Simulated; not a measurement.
**From LDA to G0W0: CaTiO3 (Perovskite)**

How far does one-shot GW move the LDA gap of CaTiO3 (Perovskite)?

Program: an electronic-structure code. Level of theory: LDA, then G0W0 on it, plane waves, PAW. Results are calculated unless marked as measured.

### 1. The structure

The structure is orthorhombic, space group Pnma (No. 62). The conventional cell has a = 5.440 Å, b = 7.639 Å, c = 5.380 Å, α = 90.00°, β = 90.00°, γ = 90.00°. Nearest to Ca lie 10 O at 2.36 to 3.05 Å. Nearest to Ti lie 6 O at 1.95 to 1.96 Å. Nearest to O lie 2 Ti at 1.95 Å and 4 Ca at 2.36 to 3.05 Å. Nearest to O lie 2 Ti at 1.96 Å and 3 Ca at 2.38 to 2.66 Å. Farther neighbours and most contacts between anions are not listed.

The cell and positions come from the Crystallography Open Database and are kept as given unless a step says otherwise. The default PAW set here is soft_2. Its files were made with PBE.

### 2. The LDA band structure

Levels along a band path and on the mesh show where this functional puts the band edges.

This step: DFT, LDA, plane waves, PAW.

Contents of input.yaml:

```yaml
crystal:
  lattice:
    - [5.44, 0.0, 0.0]
    - [0.0, 7.639, 0.0]
    - [0.0, 0.0, 5.38]
  atoms:
    - { symbol: Ca, position: [0.0356, 0.25, 0.00648] }
    - { symbol: Ca, position: [0.9644, 0.75, 0.99352] }
    - { symbol: Ca, position: [0.4644, 0.75, 0.50648] }
    - { symbol: Ca, position: [0.5356, 0.25, 0.49352] }
    - { symbol: Ti, position: [0.5, 0.0, 0.0] }
    - { symbol: Ti, position: [0.5, 0.5, 0.0] }
    - { symbol: Ti, position: [0.0, 0.0, 0.5] }
    - { symbol: Ti, position: [0.0, 0.5, 0.5] }
    - { symbol: O, position: [0.9839, 0.25, 0.5711] }
    - { symbol: O, position: [0.0161, 0.75, 0.4289] }
    - { symbol: O, position: [0.5161, 0.75, 0.0711] }
    - { symbol: O, position: [0.4839, 0.25, 0.9289] }
    - { symbol: O, position: [0.2888, 0.0373, 0.2897] }
    - { symbol: O, position: [0.7112, 0.5373, 0.7103] }
    - { symbol: O, position: [0.2112, 0.9627, 0.7897] }
    - { symbol: O, position: [0.7888, 0.4627, 0.2103] }
    - { symbol: O, position: [0.7112, 0.9627, 0.7103] }
    - { symbol: O, position: [0.2888, 0.4627, 0.2897] }
    - { symbol: O, position: [0.7888, 0.0373, 0.2103] }
    - { symbol: O, position: [0.2112, 0.5373, 0.7897] }
kpoints:
  mp_grid: { grid: [4, 4, 4] }
  band_path:
    path:
      - [[0.0, 0.0, 0.0], [0.5, 0.0, 0.0], [0.5, 0.5, 0.0], [0.0, 0.5, 0.0], [0.0, 0.0, 0.0], [0.0, 0.0, 0.5], [0.5, 0.0, 0.5], [0.5, 0.5, 0.5], [0.0, 0.5, 0.5], [0.0, 0.0, 0.5]]
      - [[0.5, 0.0, 0.0], [0.5, 0.0, 0.5]]
      - [[0.0, 0.5, 0.0], [0.0, 0.5, 0.5]]
      - [[0.5, 0.5, 0.0], [0.5, 0.5, 0.5]]
    npoints: 10
hamiltonian:
  xc: lda
scf:
  occupations: { method: fermi_dirac, width: 0.02 }
  n_extra_bands: 10
output:
  eigenvalues: true
```

Started as:

```bash
> dft run input.yaml --threads 24 --pin off --max-ram 82944MiB --backend cuda --events-out ev --progress --plain --runs-dir out --devices 1 --max-vram 78GiB
```

Numbers of over 12 decimals in the logs are rounded to 6 here.

The log of the run:

```text
scf.n_extra_bands = 10 over 80 filled bands (N_el = 160.0): the run solves 90 bands
GPUs: using 1 of 1 available (devices: 1).
Engine: dft, aarch64-unknown-linux-gnu
Pseudopotentials: kind: paw
Pseudopotential: Ca, paw, valence charge 10, recommended cutoff 420 eV (normal), Ca.paw
Pseudopotential: Ti, paw, valence charge 12, recommended cutoff 420 eV (normal), Ti.paw
Pseudopotential: O, paw, valence charge 6, recommended cutoff 420 eV (normal), O.paw
Functional definition: SPW92
  exchange = slater_x
  correlation = pw_c
device memory: the entry about to start is reckoned to put 5.9 GiB on a device that reports 182.5 GiB free (of which the cap on the GPU budget leaves the run 78.0 GiB)
GPU FFT provider: cuFFT
GPU libraries: cuBLAS 13.8.1, cuFFT 12.4.0, cuSOLVER 12.3.2
GPU matrix products: emulated (plane waves: as basis.precision tells), large ones in fixed point in workspaces of 1.00 GiB
Crystal: 20 atoms, lattice volume = 223.572 Å³
Basis set: ecut = 420 eV, 4351 PW (Γ)
Bands: 90, of which v1, the nominal top of the filled ones, is band 80 counted from 1 (79 counted from 0)
Symmetry: 8 space group operations
Space group: Pnma (ITA 62), of the structure as read, at distance tolerance 6.1e-5 Å
k-points: 27 of 64
Non-local potential: Ca, projectors of the file, l = 0: 3, l = 1: 2, l = 2: 2
Non-local potential: Ti, projectors of the file, l = 0: 3, l = 1: 2, l = 2: 3, l = 3: 1
Non-local potential: O, projectors of the file, l = 0: 2, l = 1: 2, l = 2: 1
PAW form: soft (Blöchl's): semilocal exchange-correlation on the pseudo side does not see the compensation charge
PAW frozen core: Ca, regenerated for the run's functional, and the local potential with it (the file was generated under x = pbe(κ = 0.804, μ = 0.219515), c = pbe(β = 0.066725))
PAW frozen core: Ti, regenerated for the run's functional, and the local potential with it (the file was generated under x = pbe(κ = 0.804, μ = 0.219515), c = pbe(β = 0.066725))
PAW frozen core: O, regenerated for the run's functional, and the local potential with it (the file was generated under x = pbe(κ = 0.804, μ = 0.219515), c = pbe(β = 0.066725))
PAW one-centre angular grid: Ca, 110 points (default); XC on 64 Gauss nodes
PAW one-centre angular grid: Ti, 590 points (default); XC on 64 Gauss nodes
PAW one-centre angular grid: O, 110 points (default); XC on 64 Gauss nodes
Initial density: superposition of atomic densities (neutral atoms: chi_scale 0, normalization atom), corrected by the library's trained network
Initial wavefunctions: pseudopotential atomic-orbital guess
GPU buffer pool allocated for 77760 grid points (all kernels)
GPU transforms: local potential and band sums: pruned to the plane-wave sphere, on 40×54×36
Functional: x = slater, c = lda
SCF iter   1: F=—  HF=-23590.740346 eV  |F-HF|=—  |Δ(HF+E_count)|=         —  Δρ=2.04e-2  dr2=8.78e-1  ethr=1.77e-3  ⟨swp⟩=6.7  Hψ=10289  notcnv=0
preconditioner: auto → Resta (q_TF=auto, 2.580 Å⁻¹)  ε∞=6.5  [insulator: Δε(μ)=2.080 eV  Ē_g=11.630 eV  σ=0.020 eV  W_gap=1.00  n_scr=58 (ndim 8)  ℏωp=27.2 eV  f_vac=0.000  D(μ)=0.00/eV (n_scr^D=0)  ε∞_Penn≈6.5]
SCF iter   2: F=—  HF=-23590.559363 eV  |F-HF|=—  |Δ(HF+E_count)|=   1.81e-1  Δρ=4.94e-3  dr2=5.00e-2  ethr=5.49e-4  ⟨swp⟩=2.0  Hψ=4125  notcnv=0
SCF iter   3: F=—  HF=-23590.549732 eV  |F-HF|=—  |Δ(HF+E_count)|=   9.63e-3  Δρ=1.98e-3  dr2=5.44e-3  ethr=3.12e-5  ⟨swp⟩=2.0  Hψ=3633  notcnv=0
SCF iter   4: F=—  HF=-23590.549015 eV  |F-HF|=—  |Δ(HF+E_count)|=   7.16e-4  Δρ=2.11e-4  dr2=6.08e-5  ethr=3.40e-6  ⟨swp⟩=2.8  Hψ=4494  notcnv=0
SCF iter   5: F=—  HF=-23590.548433 eV  |F-HF|=—  |Δ(HF+E_count)|=   5.82e-4  Δρ=4.50e-5  dr2=5.01e-6  ethr=3.80e-8  ⟨swp⟩=1.1  Hψ=2492  notcnv=0
SCF iter   6: F=—  HF=-23590.548434 eV  |F-HF|=—  |Δ(HF+E_count)|=   7.33e-7  Δρ=1.20e-5  dr2=2.86e-7  ethr=3.13e-9  ⟨swp⟩=2.0  Hψ=3350  notcnv=0
SCF iter   7: F=-23590.548434 eV  HF=-23590.548434 eV  |F-HF|=3.50e-8  |Δ(HF+E_count)|=   2.49e-8  Δρ=5.31e-6  dr2=4.79e-8  ethr=6.25e-11  ⟨swp⟩=4.1  Hψ=6938  notcnv=0
SCF 1 converged in 7 iterations: F = -23590.548434 eV  dr2 = 4.79e-8
  greatest PAW one-centre occupation: 0.999 electrons in one spin orbital (limit 2), on the Ti atom at site 7 (counted from 0), in its partial waves of l = 0
device memory: the entry about to start is reckoned to put 23.5 GiB on a device that reports 182.5 GiB free (of which the cap on the GPU budget leaves the run 78.0 GiB)
NSCF: frozen V_eff on 124 k-points, pencils in batches of 32, up to order 396
SCF converged after 7 iterations
Free energy (F): -23590.548434 eV
Harris-Foulkes:  -23590.548434 eV  (|F-HF|=3.50e-8)
Internal energy: -23590.548434 eV  (E = F + TS)
E sigma→0 (E₀):  -23590.548434 eV
Fermi energy:    9.842584 eV
--- Per-component energies (eV) ---
  E_band       = -1101.408500
  E_kinetic    = 4299.419802
  E_local      = -9485.328327  (includes V_loc(G=0)·N_el)
  E_nonlocal   = 889.201626
  E_hartree    = 3435.712728
  E_xc         = -1810.910487
  E_vxc        = -2302.936131  (∫ρ·V_xc dr)
  E_paw        = -9014.478541  (= ΣΔE_a)
  E_vpaw       = -1373.224474  (= ΣTr[D̂ρ^β])
  E_aug_tail   = 0.030552  (compensation charges beyond the density's cutoff)
  E_ewald      = -11907.795309
  E_core_change = 3.599522  (= ΣΔE_core)
  E_smearing   = -0.000000  (= −TS)
  E_closure    = -0.000000  (closes the sum)
  Σ components = -23590.548434   (vs F -23590.548434, Δ=0.00e0)
--- Band table (eV; the first three rows and the last of 27) ---
  k-point 0: bands = [... 76 lower, 8.5840, 8.6154, 8.6402, 8.6686, 11.0059, 11.0129, 11.0941, 11.2327, ... 6 higher]
  k-point 1: bands = [... 76 lower, 8.4747, 8.5102, 8.5127, 8.5842, 11.3227, 11.3657, 11.5284, 11.6444, ... 6 higher]
  k-point 2: bands = [... 76 lower, 8.2440, 8.2440, 8.3980, 8.3980, 11.9635, 11.9635, 11.9994, 11.9994, ... 6 higher]
  k-point 26: bands = [... 76 lower, 8.3351, 8.3351, 8.3351, 8.3351, 11.9967, 11.9967, 11.9967, 11.9967, ... 6 higher]
```

It took 1.9 s on 1 × NVIDIA GB200 (shared by 2 runs) with 24 threads of Arm Neoverse V2, shared host; peak memory 1.1 GiB.

Reading the cycles: dr2 is the Hartree energy of the density residual (eV), the measure of convergence; HF is the Harris–Foulkes estimate of the energy, which meets the free energy F at convergence.

This step gave:

| Item | Value |
| --- | --- |
| filled bands | 80 |
| gap | 2.337 eV |
| valence top at | Γ |
| conduction bottom at | Γ |
| least direct gap | 2.337 eV |

Over mesh and path the gap is 2.337 eV, direct, at k = Γ.

The electronic bands at the labelled points (eV, zero at the top of the highest nominally filled band):

| point | band 77 | band 78 | band 79 | band 80 | band 81 | band 82 | band 83 | band 84 |
| --- | --- | --- | --- | --- | --- | --- | --- | --- |
| Γ | -0.08 | -0.05 | -0.03 | 0.00 | 2.34 | 2.34 | 2.43 | 2.56 |
| halfway | -0.29 | -0.12 | -0.09 | -0.07 | 2.64 | 2.71 | 2.95 | 3.01 |
| X | -0.43 | -0.43 | -0.23 | -0.23 | 3.23 | 3.23 | 3.37 | 3.37 |
| halfway | -0.47 | -0.47 | -0.24 | -0.24 | 3.34 | 3.34 | 3.47 | 3.47 |
| S | -0.32 | -0.32 | -0.32 | -0.32 | 3.66 | 3.66 | 3.66 | 3.66 |
| halfway | -0.32 | -0.32 | -0.15 | -0.15 | 2.97 | 2.97 | 3.38 | 3.38 |
| Y | -0.19 | -0.19 | -0.10 | -0.10 | 2.47 | 2.47 | 3.23 | 3.23 |
| halfway | -0.17 | -0.17 | -0.08 | -0.05 | 2.44 | 2.46 | 2.64 | 2.73 |
| Γ | -0.08 | -0.05 | -0.03 | 0.00 | 2.34 | 2.34 | 2.43 | 2.56 |
| halfway | -0.19 | -0.16 | -0.16 | -0.08 | 2.65 | 2.70 | 2.86 | 2.98 |
| Z | -0.42 | -0.42 | -0.27 | -0.27 | 3.29 | 3.29 | 3.33 | 3.33 |
| halfway | -0.49 | -0.49 | -0.09 | -0.09 | 2.74 | 2.74 | 3.71 | 3.71 |
| U | -0.29 | -0.29 | -0.02 | -0.02 | 2.46 | 2.46 | 3.75 | 3.75 |
| halfway | -0.50 | -0.50 | -0.07 | -0.07 | 2.75 | 2.75 | 3.72 | 3.72 |
| R | -0.33 | -0.33 | -0.33 | -0.33 | 3.33 | 3.33 | 3.33 | 3.33 |
| halfway | -0.37 | -0.37 | -0.25 | -0.25 | 3.41 | 3.41 | 3.45 | 3.45 |
| T | -0.31 | -0.31 | -0.25 | -0.25 | 3.64 | 3.64 | 3.67 | 3.67 |
| halfway | -0.38 | -0.38 | -0.25 | -0.25 | 3.41 | 3.41 | 3.42 | 3.42 |
| Z | -0.42 | -0.42 | -0.27 | -0.27 | 3.29 | 3.29 | 3.33 | 3.33 |
| jump to X | -0.43 | -0.43 | -0.23 | -0.23 | 3.23 | 3.23 | 3.37 | 3.37 |
| halfway | -0.48 | -0.48 | -0.13 | -0.13 | 2.73 | 2.73 | 3.71 | 3.71 |
| U | -0.29 | -0.29 | -0.02 | -0.02 | 2.46 | 2.46 | 3.75 | 3.75 |
| jump to Y | -0.19 | -0.19 | -0.10 | -0.10 | 2.47 | 2.47 | 3.23 | 3.23 |
| halfway | -0.30 | -0.30 | -0.14 | -0.14 | 2.92 | 2.92 | 3.36 | 3.36 |
| T | -0.31 | -0.31 | -0.25 | -0.25 | 3.64 | 3.64 | 3.67 | 3.67 |
| jump to S | -0.32 | -0.32 | -0.32 | -0.32 | 3.66 | 3.66 | 3.66 | 3.66 |

(Part 1 of 2 ends here.)

[Paths, hosts, dates, memory and timing lines, banners, echoed tables and standing remarks are left out of the program output.]

[Logs are printed without paths, hosts, clocks, repeated set-up lines and the standing remarks that a program may print on its own settings, such as how far it seeks lower states.]

[Runs of the session that timed out or met a known fault of the program may be left out.]

[Cells called generated may have been cut or substituted from an entry of the Crystallography Open Database or the Materials Project.]

[Hosts, paths, dates, database ids (printed as entryN), source tags and the programs' standing remarks are cut or masked in the printed files.]

[Where an RPA ε∞ is given, it is that of the G0W0 mesh and is not shown converged in it. Names of k-points follow the symmetry that the program found, which can be lower than the space group named. Band edges on a path are those of the sampled points; other points can move an edge, and change direct to indirect where valleys lie close.]

[Hybrid gaps are those of their k-mesh and are not shown converged in it.]
